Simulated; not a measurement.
# Néel temperature of rocksalt MnS from the energies of three spin arrangements

## What is wanted

A group considering rocksalt MnS as an antiferromagnetic layer needs to know whether its moments are ordered at the working temperature, in particular under liquid-nitrogen cooling (roughly 77 K) and at room temperature. This memo estimates the Néel temperature from total energies computed with the Mn moments parallel and in two antiparallel patterns.

## The model

Each Mn moment is treated as a vector of fixed length and direction $\mathbf e_i$, coupled to its neighbours by

$$E=-\sum_{i\neq j}J_{ij}\,\mathbf e_i\cdot\mathbf e_j .$$

Every pair is counted twice, and $J>0$ favours parallel moments. The energies come from PBEsol+U with $U-J=4$ eV on Mn.

| quantity | symbol | value | unit | origin |
| --- | --- | --- | --- | --- |
| energy of arrangement A (4 atoms in the cell) less the parallel state, per Mn atom | $\Delta E_A$ | −50.18 | meV | computed [1] |
| Mn sphere moment in arrangement A | $m_A$ | 4.42 | μB | computed [1] |
| energy of arrangement B (4 atoms in the cell) less the parallel state, per Mn atom | $\Delta E_B$ | −16.28 | meV | computed [1] |
| Mn sphere moment in arrangement B | $m_B$ | 4.48 | μB | computed [1] |
| Mn sphere moment in the parallel state | $m_F$ | 4.50 | μB | computed [1] |
| spin of the Mn ion, half the whole-number moment per ion of the parallel state | $S$ | 2.5 | – | computed [1] |

[1] Computed: unnamed code, PBEsol+U (U − J: Mn 4 eV), smearing 0.1 eV, collinear, self-consistent, no spin-orbit coupling, each supercell and its parallel reference on the same mesh.

Constants: $k_B$ = 8.6173×10⁻⁵ eV/K.

The sphere moment changes by only about 2 % between the arrangements, so a fixed length is a fair approximation. The spin $S=5/2$ is that of a half-filled d shell. In the parallel state the Mn sphere moment is somewhat smaller than the corresponding 5 μB because part of the spin density lies outside the Mn spheres.

Couplings are kept for the first two shells. The third is listed to show where its effect goes.

Mn–Mn shells and the mean number of antiparallel neighbours of one atom (counted from the cells):

| shell | distance (Å) | neighbours z | antiparallel in A | antiparallel in B |
| --- | --- | --- | --- | --- |
| 1 | 3.694 | 12 | 6 | 8 |
| 2 | 5.224 | 6 | 6 | 0 |
| 3 | 6.398 | 24 | 12 | 16 |

In A, ferromagnetic (111) planes alternate in direction, which is the pattern rocksalt MnS is known to adopt. In B, the alternating planes are (001).

## Couplings

Reversing $n_k$ neighbours in shell $k$ changes the energy per atom by $\Delta E=2\sum_k n_kJ_k$. The two arrangements therefore give

$$\Delta E_A=2(6J_1+6J_2),\qquad \Delta E_B=2(8J_1+0\cdot J_2).$$

The determinant of the neighbour counts, $D=6\times0-6\times8=-48$, is not zero, so both couplings are fixed:

$$J_1=\frac{-16.28\ \text{meV}}{16}=-1.018\ \text{meV},$$

$$J_2=\frac{-50.18\ \text{meV}}{12}-(-1.018\ \text{meV})=-3.164\ \text{meV}.$$

Both are antiferromagnetic. The second-shell coupling is the stronger although its atoms are farther apart, because it runs through a sulfur atom on the straight line between two Mn atoms.

For the ordered pattern A the couplings add up to

$$J(Q)=\sum_k(z_k-2n_k)J_k=(12-12)(-1.018)+(6-12)(-3.164)=18.98\ \text{meV}.$$

The first shell cancels, leaving $J(Q)=-6J_2$. A third-shell coupling would not alter this. It has twice as many reversed neighbours as the first shell in both patterns, so the fit absorbs it into $J_1$ and leaves $J_2$ untouched.

## Mean-field temperature

Mean-field theory replaces the neighbours by their average, of length $m$. One moment then has the energy $-2J(Q)\,m\cos\theta$. For small $m$ the classical thermal average is $m=2J(Q)m/(3k_BT)$, so order sets in at

$$T_{MF}=\frac{2J(Q)}{3k_B}=\frac{2\times18.98\times10^{-3}\ \text{eV}}{3\times8.6173\times10^{-5}\ \text{eV/K}}=146.8\ \text{K}.$$

## Fluctuations and the quantum spin

Neighbouring moments fluctuate together, which mean-field theory ignores. The first term of the expansion in inverse coordination divides the temperature by $1+1/z_{eff}$, with

$$z_{eff}=\frac{J(Q)^2}{\sum_k z_kJ_k^2}=\frac{18.98^2}{12(-1.018)^2+6(-3.164)^2}=4.97 .$$

With $J_1=0$ this would be 6, the number of second-shell neighbours. The competing first shell lowers it. The corrected classical temperature is

$$T_1=\frac{146.8\ \text{K}}{1+1/4.97}=122\ \text{K}.$$

For a quantum spin the squared length is $S(S+1)$ instead of $S^2$, which strengthens the response to the field of the neighbours by $(S+1)/S$:

$$T_q=122\ \text{K}\times\frac{2.5+1}{2.5}=171\ \text{K}.$$

| step | symbol | value | unit |
| --- | --- | --- | --- |
| determinant | $D$ | −48.00 | – |
| nearest-shell coupling | $J_1$ | −1.018 | meV |
| second-shell coupling | $J_2$ | −3.164 | meV |
| J at the ordering vector of the lowest arrangement | $J(Q)$ | 18.98 | meV |
| classical mean-field temperature | $T_{MF}$ | 146.8 | K |
| effective coordination | $z_{eff}$ | 4.97 | – |
| with the first fluctuation term | $T_1$ | 122 | K |
| with the quantum factor | $T_q$ | 171 | K |

## The answer and its doubt

The reference is a neutron-diffraction measurement, the $x=0$ end of a study of Fe$_x$Mn$_{1-x}$S solid solutions (2011, arXiv:1108.4537).

| quantity | model | reference value | unit | model less reference |
| --- | --- | --- | --- | --- |
| Néel temperature, classical mean field | 146.8 | 150 (a) | K | −3.2 (−2.1 %) |
| Néel temperature, with fluctuations | 122 | 150 (a) | K | −28.0 (−18.7 %) |
| Néel temperature, with fluctuations and quantum factor | 171 | 150 (a) | K | +21.0 (+14.0 %) |

(a) Measured: "Single-Crystal and Powder Neutron Diffraction Study of FeXMn1-XS Solid Solutions" (2011, arXiv:1108.4537); neutron diffraction; x = 0.

The estimate with both corrections is 171 K, which is 14 % above the measurement. For a layer thick enough to behave like the bulk, this settles the matter: MnS is ordered at liquid-nitrogen temperature and disordered at room temperature. For a design margin near the transition, the measured 150 K should be used.

The truncated fluctuation correction can account for an excess of this size. If $J_1$ were zero, the second-shell bonds would form four separate simple cubic lattices. For classical moments on such a lattice, simulations place the transition at roughly 0.72 of the mean-field value, whereas the first term alone gives $6/7$, or about 0.86. Carrying the correction through would thus lower the estimate by about a sixth. This is argued from the limiting case, not shown for the actual couplings.

The same limit suggests why plain classical mean field agrees with experiment. It omits a reduction of roughly 0.7 and a quantum enhancement of 1.4, and their product is close to one. On this argument the agreement is a cancellation and should not be expected for another spin or lattice.

## What would do better

- A Monte Carlo simulation with the same couplings would replace the truncated fluctuation term.
- Spin-wave energies from inelastic neutron scattering would give $J_1$ and $J_2$ without a choice of $U$.
- A further spin arrangement could test the fourth shell. Its neighbours are reached by two second-shell steps, so they stay parallel in both A and B and drop out of the energy differences, yet they would add $12J_4$ to $J(Q)$.

## The limiting input

The limiting input is $U$, which acts through the energy differences. If an electron hops between Mn sites with amplitude $t$ at an energy cost $\Delta$, second-order perturbation theory gives a coupling proportional to $t^2/\Delta$. Raising $U$ raises $\Delta$ and so weakens the couplings.

If all couplings change by a common factor, $z_{eff}$ stays the same and every temperature above changes by that factor. Couplings weaker by about an eighth would bring $T_q$ down to the measured value, so the choice of $U$ may contribute to the miss alongside the truncated fluctuation term.

Wall times in the study that this comes from, which may hold more runs than are used here (SCF, PBEsol+U, spin-polarised, MnS, cutoff 420 eV), all on 4 threads of Arm Neoverse V1, shared host:

| atoms | k-mesh | wall time |
| --- | --- | --- |
| 2 | 10×10×10 | 1.9 s |
| 4 | 10×5×10 | 3 s |
| 4 | 10×10×5 | 10 s |

[Starting structures of one or more of these runs were taken from the Crystallography Open Database.]
